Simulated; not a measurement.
## How KF (Carobbiite, Fm-3m) expands on warming

Aim: the lattice, expansion, heat capacity and bulk modulus of KF (Carobbiite) as it warms.

Measurements to reproduce:
- volume expansion coefficient 104.4 1e-6/K and heat capacity C_P per formula unit 49 J/mol/K near room temperature (given in “High-Throughput Prediction of Finite-Temperature Properties using the Quasi-Harmonic Approximation”, 2016, arXiv:1603.06924)
- volume expansion coefficient 95.1 1e-6/K near room temperature (given in “Descriptors for thermal expansion in solids”, 2017, arXiv:1701.03966)

Method: DFT RPBE, scalar-relativistic, plane waves, PAW.

Most raw output is cut from this account.

## 1. Set-up

Symmetry: Fm-3m, No. 225, cubic system. The conventional cell has a = 5.344 Å, b = 5.344 Å, c = 5.344 Å, α = 90.00°, β = 90.00°, γ = 90.00°. Nearest to K lie 6 F at 2.67 Å. F has 6 K at 2.67 Å nearest. Farther neighbours and most contacts between anions are not listed.

Coordinates:

```cif
data_structure
_symmetry_space_group_name_H-M 'Fm-3m'
_symmetry_Int_Tables_number 225
_cell_length_a 5.3437
_cell_length_b 5.3437
_cell_length_c 5.3437
_cell_angle_alpha 90.000
_cell_angle_beta 90.000
_cell_angle_gamma 90.000
_cell_volume 152.59
loop_
_atom_site_label
_atom_site_type_symbol
_atom_site_symmetry_multiplicity
_atom_site_Wyckoff_symbol
_atom_site_fract_x
_atom_site_fract_y
_atom_site_fract_z
_atom_site_occupancy
K1 K 4 a 0.00000 0.00000 0.00000 1
F1 F 4 b 0.50000 0.00000 0.00000 1
```

## 2. A first coarse run

Before spending time, one coarse run tells the gap and the pressure of the starting cell.

input.yaml

```yaml
crystal:
  lattice:
    - [0.0, 2.67185, 2.67185]
    - [2.67185, 0.0, 2.67185]
    - [2.67185, 2.67185, 0.0]
  atoms:
    - { symbol: K, position: [0.0, 0.0, 0.0] }
    - { symbol: F, position: [0.5, 0.5, 0.5] }
kpoints:
  mp_grid: { grid: [6, 6, 6] }
hamiltonian:
  xc: rpbe
scf:
  occupations: { method: gaussian, width: 0.1 }
output:
  forces: true
  stress: true
  eigenvalues: true
```

Command:

```bash
dft run input.yaml --threads 2 --pin off --max-ram 5120MiB --backend cpu --events-out ev --progress --plain --runs-dir out
```

It took 0.85 s on 2 threads of Arm Neoverse V2, shared host; peak memory 0.26 GiB; 1.1 s of CPU time.

Numbers from this step:

- pressure: 4.071 GPa
- gap on the k-mesh: 6.515 eV
- volume per atom: 19.07 Å³

The start is under 4.1 GPa at this level and looks like an insulator or semiconductor on this mesh.

## 3. Relaxation

Phonons are second derivatives about a minimum, so cell and atoms are relaxed first, inside the symmetry of the start.

input.yaml, the sections that differ from step 2:

```yaml
kpoints:
  mp_grid: { grid: [8, 8, 8] }
scf:
  occupations: { method: gaussian, width: 0.02 }
output:
  forces: true
  stress: true
  eigenvalues: true
  write_density: true
  write_potential: true
  elf: true
  volumetric_format: npy
relax:
  adjacent_minimum: "off"
  f_tol: 0.005
  max_steps: 80
  cell: { stress_tol: 0.05 }
# crystal, hamiltonian: as in step 2
```

Wall time 3.8 s (2 threads); peak memory 0.29 GiB.

The steps of the relaxation:

```csv
step,energy less that of the first step (eV),largest force component (eV/Å),pressure (GPa),volume (Å³)
1,0.0000,0.0000,4.07,38.15
2,-0.0429,0.0000,-0.45,43.00
3,-0.0444,0.0000,-0.03,42.46
4*,-0.0584,0.0000,0.60,42.46
5,-0.0589,0.0000,0.15,43.22
6,-0.0586,0.0000,0.01,43.47
7*,-0.0603,0.0000,0.03,43.47
```

Relaxation steps marked * repeat the geometry before them on a plane-wave basis chosen anew for their cell, so energy and pressure can jump there.

The run keeps the 48 symmetry operations that it works with, so distortions that break them were not tested.

| conventional cell, symmetrised | before | after | change |
| --- | --- | --- | --- |
| a (Å) | 5.344 | 5.582 | +4.5 % |
| b (Å) | 5.344 | 5.582 | +4.5 % |
| c (Å) | 5.344 | 5.582 | +4.5 % |
| volume (Å³/atom) | 19.07 | 21.74 | +14.0 % |

The relaxed structure:

```
K F
1.0
     0.00000    2.79078    2.79078
     2.79078    0.00000    2.79078
     2.79078    2.79078    0.00000
K F
1 1
Direct
  0.00000 0.00000 0.00000
  0.50000 0.50000 0.50000
```

This step gave:

* pressure: 0.02899 GPa
* gap on the k-mesh: 5.847 eV
* volume per atom: 21.74 Å³

Electrostatic potential energy in the ac plane of the conventional cell at fractional y = 0.000, with atoms of K and F within 0.2 Å of it. With pseudopotentials it is smooth inside the atoms' cores, unlike the true potential.

Values in eV, 15 rows by 15 columns, each cell a mean:
```
-42 -33 -10   3   7   5 -21 -37 -31  -3   8   5  -2 -23 -40
-26 -15  -2   4   7   8   2  -9  -4   7   8   6   2  -9 -23
 -3   0   4   6   7   8   8   8   8   8   7   6   5   2  -2
  5   6   6   6   6   6   6   5   6   6   6   6   6   6   5
  8   8   8   7   6   4   1  -2  -1   2   5   6   7   8   8
 -7   3   8   7   4  -2 -15 -25 -21  -7   2   6   8   7  -3
-36 -18   6   7   3 -10 -33 -42 -39 -21  -1   6   8  -4 -31
-39 -25   5   7   2 -13 -37 -43 -42 -25  -2   5   8  -9 -37
-26  -8   8   7   3  -6 -26 -37 -33 -15   1   6   8   2 -21
  4   7   8   7   5   1  -6 -13 -10  -2   4   6   8   8   5
  7   7   7   7   6   5   3   2   3   4   6   6   7   7   7
  3   4   5   6   7   7   7   7   7   7   7   6   6   4   3
-12  -5   2   5   7   8   8   5   6   8   8   6   4  -2 -10
-36 -24  -5   4   7   7  -8 -25 -18   3   8   6   0 -15 -33
-43 -36 -12   3   7   4 -26 -39 -36  -7   8   5  -3 -26 -42
```
Columns run along a (5.6 Å; values clipped at the 3rd and 97th percentile), rows up along c (5.6 Å), edges of the conventional cell, whose origin can differ from the input's. Atoms in or near the plane, at fractional coordinates: K at (0.00, 0.00), K at (0.50, 0.50), F at (0.50, 0.00), F at (0.00, 0.50).

ELF in the ac plane of the conventional cell at fractional y = 0.000, with atoms of K and F within 0.2 Å of it. It is the smooth field of the valence electrons, not physical close to the nuclei.

Values, 15 rows by 15 columns, each cell a mean:
```
0.75 0.86 0.75 0.19 0.17 0.63 0.78 0.68 0.75 0.75 0.37 0.07 0.52 0.85 0.79
0.86 0.83 0.57 0.10 0.12 0.49 0.72 0.77 0.76 0.62 0.26 0.04 0.35 0.75 0.85
0.55 0.44 0.20 0.03 0.05 0.21 0.36 0.43 0.40 0.28 0.10 0.02 0.11 0.35 0.52
0.08 0.06 0.03 0.01 0.01 0.03 0.06 0.08 0.07 0.04 0.02 0.01 0.02 0.04 0.07
0.40 0.33 0.19 0.04 0.03 0.19 0.41 0.52 0.48 0.31 0.09 0.02 0.10 0.26 0.37
0.77 0.70 0.46 0.10 0.12 0.58 0.82 0.85 0.84 0.73 0.31 0.04 0.28 0.62 0.75
0.70 0.78 0.61 0.14 0.22 0.76 0.85 0.76 0.81 0.84 0.48 0.07 0.40 0.76 0.75
0.58 0.78 0.65 0.15 0.25 0.78 0.83 0.65 0.76 0.85 0.52 0.08 0.43 0.77 0.68
0.78 0.78 0.56 0.12 0.18 0.70 0.86 0.83 0.85 0.82 0.41 0.06 0.36 0.72 0.78
0.66 0.57 0.34 0.06 0.08 0.43 0.70 0.78 0.76 0.58 0.19 0.03 0.21 0.49 0.63
0.18 0.14 0.07 0.02 0.02 0.08 0.18 0.25 0.22 0.12 0.03 0.01 0.05 0.12 0.17
0.21 0.15 0.06 0.01 0.02 0.06 0.12 0.15 0.14 0.10 0.04 0.01 0.03 0.10 0.19
0.77 0.67 0.39 0.06 0.07 0.34 0.56 0.65 0.61 0.46 0.19 0.03 0.20 0.57 0.75
0.84 0.85 0.67 0.15 0.14 0.57 0.78 0.78 0.78 0.70 0.33 0.06 0.44 0.83 0.86
0.66 0.84 0.77 0.21 0.18 0.66 0.78 0.58 0.70 0.77 0.40 0.08 0.55 0.86 0.75
```
Columns run along a (5.6 Å), rows up along c (5.6 Å), edges of the conventional cell, whose origin can differ from the input's. Atoms in or near the plane, at fractional coordinates: K at (0.00, 0.00), K at (0.50, 0.50), F at (0.50, 0.00), F at (0.00, 0.50).

Valence density in the ac plane of the conventional cell at fractional y = 0.000, with atoms of K and F within 0.2 Å of it. It is the smooth field of the valence electrons, not physical close to the nuclei.

Ten steps, logarithmic in the rise over the least value, from '0' (0 e/Å³) to '9' (11 e/Å³), each cell a mean:
```
764113798521367
653002465310146
321000122100013
100000011000001
210001232100012
542003565410135
973114677521258
974125777631269
752114676520147
431002454310023
110000121000001
110000111000001
431001243200134
763113577410256
774114799521367
```
Columns run along a (5.6 Å), rows up along c (5.6 Å), edges of the conventional cell, whose origin can differ from the input's. Atoms in or near the plane, at fractional coordinates: K at (0.00, 0.00), K at (0.50, 0.50), F at (0.50, 0.00), F at (0.00, 0.50).

The relaxation ends with a pressure of 0.03 GPa.

## 4. A second relaxation

The relaxation is run once more from where the first one ended, as the script does after a large change of volume or of the gap, with mesh and occupations reviewed.

input.yaml, the sections that differ from step 3:

```yaml
crystal:
  lattice:
    - [0.0, 2.7907753574, 2.7907753574]
    - [2.7907753574, 0.0, 2.7907753574]
    - [2.7907753574, 2.7907753574, 0.0]
  atoms:
    - { symbol: K, position: [0.0, 0.0, 0.0] }
    - { symbol: F, position: [0.5, 0.5, 0.5] }
output:
  forces: true
  stress: true
  eigenvalues: true
# kpoints, hamiltonian, scf, relax: as in step 3
```

Run time: 1.2 s. Hardware: 2 threads; peak memory 0.29 GiB.

Little changed from the start: no atom moved by 0.005 Å and no cell edge by 0.1 %.

This step gave:

```
pressure : 0.02898 GPa
```

## 5. Tight relaxation

The thresholds are tightened for a last relaxation ahead of the phonons, and where mesh or smearing change with them the cell follows.

input.yaml, the sections that differ from step 4:

```yaml
scf:
  occupations: { method: fixed }
relax:
  adjacent_minimum: "off"
  f_tol: 0.001
  max_steps: 60
  cell: { stress_tol: 0.01 }
# crystal, kpoints, hamiltonian, output: as in step 4
```

It took 1.6 s on 2 threads; peak memory 0.29 GiB; 3.1 s of CPU time.

Little changed from the start: no atom moved by 0.005 Å and no cell edge by 0.1 %.

This step gave:

* pressure: 0.001520 GPa
* gap on the k-mesh: 5.841 eV
* volume per atom: 21.76 Å³

The residual pressure is 0.0015 GPa, small enough for phonons.

## 6. The quasi-harmonic study, q-mesh 2×2×2

The study relaxes the crystal at several strains, solves the phonons on some of them and minimises the free energy at each temperature (static energy, vibrations, the electrons in a metal, and PV under a set pressure); the q-mesh sets how far the force constants reach.

input.yaml, the sections that differ from step 5:

```yaml
crystal:
  lattice:
    - [0.0, 2.7918995462, 2.7918995462]
    - [2.7918995462, 0.0, 2.7918995462]
    - [2.7918995462, 2.7918995462, 0.0]
  atoms:
    - { symbol: K, position: [0.0, 0.0, 0.0] }
    - { symbol: F, position: [0.5, 0.5, 0.5] }
output:
  eigenvalues: true
phonons:
  method: dfpt
  qmesh: [2, 2, 2]
  temperatures: { t_max: 800.0, t_step: 50 }
  thermal_expansion: {}
# kpoints, hamiltonian, scf: as in step 5
# relax: removed
```

Wall time 3.8 min (2 threads); peak memory 0.6 GiB; 7.3 min of CPU time.

Numbers from this step:

| Quantity | Value |
| --- | --- |
| pressure | 0.004485 GPa |
| volume expansion coefficient at 298 K | 195.8 1e-6/K |
| C_P at 298 K | 26.75 J/mol-atom/K |
| entropy at 298 K | 39.45 J/mol-atom/K |
| isothermal bulk modulus at 298 K | 16.72 GPa |
| Grüneisen parameter at 298 K | 1.873 |
| volume at 298 K | 22.91 Å³/atom |
| principal linear expansion coefficients at 298 K | 65.26, 65.26, 65.26 1e-6/K |

Strained cells of the study; zero-point energy where phonons were solved; the pressures are stresses at a fixed cutoff and can carry an offset from the finite basis. Expansion cells, by row:

| cell | \|a\| (Å) | \|b\| (Å) | \|c\| (Å) | V (Å³/atom) | E - E_lowest (meV/atom) | pressure, compression positive (GPa) | gap (eV) | zero-point energy (meV/atom) |
| --- | --- | --- | --- | --- | --- | --- | --- | --- |
| 1 | 3.948 | 3.948 | 3.948 | 21.76 | 0 | 0.001 | 5.841 | - |
| 2 | 3.98 | 3.98 | 3.98 | 22.29 | 0.851 | -0.513 | 5.728 | - |
| 3 | 3.917 | 3.917 | 3.917 | 21.25 | 0.915 | 0.576 | 5.957 | - |
| 4 | 3.949 | 3.949 | 3.949 | 21.77 | 0 | -0.008 | 5.839 | 25.44 |
| 5 | 3.969 | 3.969 | 3.969 | 22.1 | 0.353 | -0.337 | 5.768 | 24.82 |
| 6 | 3.991 | 3.991 | 3.991 | 22.48 | 1.573 | -0.686 | 5.687 | 24.1 |
| 7 | 4.034 | 4.034 | 4.034 | 23.22 | 6.079 | -1.268 | 5.54 | 22.79 |
| 8 | 4.078 | 4.078 | 4.078 | 23.97 | 13.28 | -1.765 | 5.397 | 21.48 |
| 9 | 4.122 | 4.122 | 4.122 | 24.76 | 22.95 | -2.187 | 5.259 | 20.17 |
| 10 | 4.166 | 4.166 | 4.166 | 25.56 | 34.9 | -2.542 | 5.124 | 18.85 |
| 11 | 3.91 | 3.91 | 3.91 | 21.13 | 1.396 | 0.719 | 5.984 | - |
| 12 | 3.929 | 3.929 | 3.929 | 21.45 | 0.339 | 0.343 | 5.911 | - |
| 13 | 4.199 | 4.199 | 4.199 | 26.18 | 45.15 | -2.768 | 5.026 | - |
| 14 | 4.188 | 4.188 | 4.188 | 25.98 | 41.67 | -2.697 | 5.058 | 18.17 |

Quasi-harmonic; a, b, c are the run's own cell vectors. Expansion, by row:

```csv
T (K),a (Å),b (Å),c (Å),alpha (deg),beta (deg),gamma (deg),cell volume (Å³/cell),alpha_a (1e-6/K),alpha_b (1e-6/K),alpha_c (1e-6/K),alpha_V (1e-6/K),C_P (J/mol-atom/K),C_V (J/mol-atom/K),S (J/mol-atom/K),B_T (GPa),B_S (GPa),Grueneisen,extrapolation,fit error (1e-6/K)
0,3.967,3.967,3.967,60,60,60,44.13,0,0,0,0,0,0,0,21.79,21.79,-,0,0
50,3.968,3.968,3.968,60,60,60,44.17,18.7,18.7,18.7,56.09,9.373,9.328,4.126,21.53,21.63,1.722,0,0.15
100,3.974,3.974,3.974,60,60,60,44.38,39.2,39.2,39.2,117.6,18.82,18.44,14.04,20.72,21.15,1.766,0,0.79
150,3.983,3.983,3.983,60,60,60,44.67,48.41,48.41,48.41,145.2,22.54,21.69,22.48,19.8,20.57,1.783,0,1.06
200,3.993,3.993,3.993,60,60,60,45.02,54.41,54.41,54.41,163.2,24.42,23.06,29.24,18.83,19.94,1.807,0,0.79
250,4.004,4.004,4.004,60,60,60,45.4,59.74,59.74,59.74,179.2,25.7,23.74,34.84,17.8,19.27,1.838,0,0.35
298.1,4.016,4.016,4.016,60,60,60,45.82,65.26,65.26,65.26,195.8,26.75,24.11,39.45,16.72,18.54,1.873,0,1.46
300,4.017,4.017,4.017,60,60,60,45.83,65.49,65.49,65.49,196.5,26.79,24.12,39.62,16.67,18.51,1.874,0,1.5
350,4.031,4.031,4.031,60,60,60,46.31,72.64,72.64,72.64,217.9,27.92,24.35,43.83,15.37,17.62,1.918,0,2.78
400,4.046,4.046,4.046,60,60,60,46.85,82.74,82.74,82.74,248.2,29.31,24.5,47.64,13.81,16.52,1.974,0,3.79
450,4.065,4.065,4.065,60,60,60,47.49,99.39,99.39,99.39,298.2,31.38,24.61,51.2,11.83,15.09,2.05,0,3.18
500,4.088,4.088,4.088,60,60,60,48.31,135.5,135.5,135.5,406.5,35.56,24.69,54.69,9.05,13.04,2.168,0,5.72
550,4.129,4.129,4.129,60,60,60,49.78,369.8,369.8,369.8,1109,61.73,24.75,58.75,3.64,9.09,2.449,0,179.5
```

Table of expansion coefficient by temperature; values in 1e-6/K:

```
temperature (K)  volume  principal 1
              0       0            0
             50    56.1         18.7
            100     118         39.2
            150     145         48.4
            200     163         54.4
            250     179         59.7
            298     196         65.3
            300     196         65.5
            350     218         72.6
            400     248         82.7
            450     298         99.4
            500     406          135
            550    1109          370
```

At 298 K the volume expansion is 196 × 10⁻⁶/K and B_T is 16.7 GPa. The log warns that this q-mesh is too narrow, so the figure can be far off. The program raised the cutoff to 487.2 eV by itself: with no cutoff typed, the study takes about 1.16 times the default for its relaxations and scales it with the volume for the phonons.

(Part 1 of 2 ends here.)

[Logs are printed without paths, hosts, clocks, repeated set-up lines and the standing remarks that a program may print on its own settings, such as how far it seeks lower states.]

[Hosts, paths, dates, database ids (printed as entryN), source tags and the programs' standing remarks are cut or masked in the printed files.]

[A step with changed settings may run another functional than the one named; its input shows which.]

[Pressures of single members of a volume series are the stress at the run's cutoff; with an incomplete basis they can lie off −dE/dV of the same runs, and they are not shown converged.]
